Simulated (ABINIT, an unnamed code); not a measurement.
Two runs on RbCl (Pm-3m).

```cif
data_structure
_symmetry_space_group_name_H-M 'P 1'
_symmetry_Int_Tables_number 1
_cell_length_a 3.9360
_cell_length_b 3.9360
_cell_length_c 3.9360
_cell_angle_alpha 90.000
_cell_angle_beta 90.000
_cell_angle_gamma 90.000
_cell_volume 60.98
loop_
_atom_site_label
_atom_site_type_symbol
_atom_site_fract_x
_atom_site_fract_y
_atom_site_fract_z
_atom_site_occupancy
Rb1 Rb 0.00000 0.00000 0.00000 1
Cl2 Cl 0.50000 0.50000 0.50000 1
```

The cell and positions are those that the Materials Project relaxed with its own functionals (PBE, PBE+U or r2SCAN), kept fixed. This is not the form that RbCl usually takes at ambient conditions.

The first (ABINIT, G0W0 on LDA, norm-conserving files, 2×2×2 mesh, 48 bands, screening to 114.3 eV, Godby-Needs plasmon pole) moved the gap on the mesh from 4.52 eV to 7.27 eV.

Q: What gap does the second give (ABINIT, one-shot COHSEX on LDA, norm-conserving files, 2×2×2 mesh, 48 bands, screening to 114.3 eV, static)?

8.70 eV, that is +1.43 eV from the first. The static limit lacks the factor Z and usually overshoots.

In the one-shot COHSEX run levels were corrected at 2 k points alone, so a gap called «on the mesh» is the least over those, and an edge elsewhere would be missed.

The 2×2×2 mesh is coarse for this cell, which bears on the long-range parts of exchange and screening.

Wall times in the study that this comes from, which may hold more runs than are used here (ABINIT, LDA, RbCl, 2 atoms, cutoff 24 Ha), all on 1 thread of Intel Xeon Platinum 8488C (Sapphire Rapids), shared host:

| run | k-mesh | bands | screening cutoff | frequencies | wall time |
| --- | --- | --- | --- | --- | --- |
| SCF | 6×6×6 | – | – | – | 13 s |
| states at fixed density | 2×2×2 | 117 | – | – | 27 s |
| screening | 2×2×2 | 48 | 4.2 Ha | plasmon pole | 3.4 s |
| G0W0 self-energy | 2×2×2 | 48 | 4.2 Ha | plasmon pole | 5 s |
| one-shot COHSEX self-energy | 2×2×2 | 48 | 4.2 Ha | – | 2.1 s |

Each time is that of one step. Some steps read the files of earlier runs, which need not all be listed here.

[Paths, hosts, dates, memory and timing lines, banners, echoed tables and standing remarks are left out of the program output.]

[Logs are printed without paths, hosts, clocks, repeated set-up lines and the standing remarks that a program may print on its own settings, such as how far it seeks lower states.]

[Runs of the session that timed out or met a known fault of the program may be left out.]

[Hosts, paths, dates, database ids (printed as entryN), source tags and the programs' standing remarks are cut or masked in the printed files.]

[G0W0 gaps are taken among the corrected bands and points alone; a level outside them can change the order at an edge.]

[Where the unnamed code stands beside ABINIT at settings called matched, ABINIT's density can come from a denser mesh and the files from another edition; pairs whose starting gaps differed by over 0.03 eV were left out, so agreement reads better than it is.]
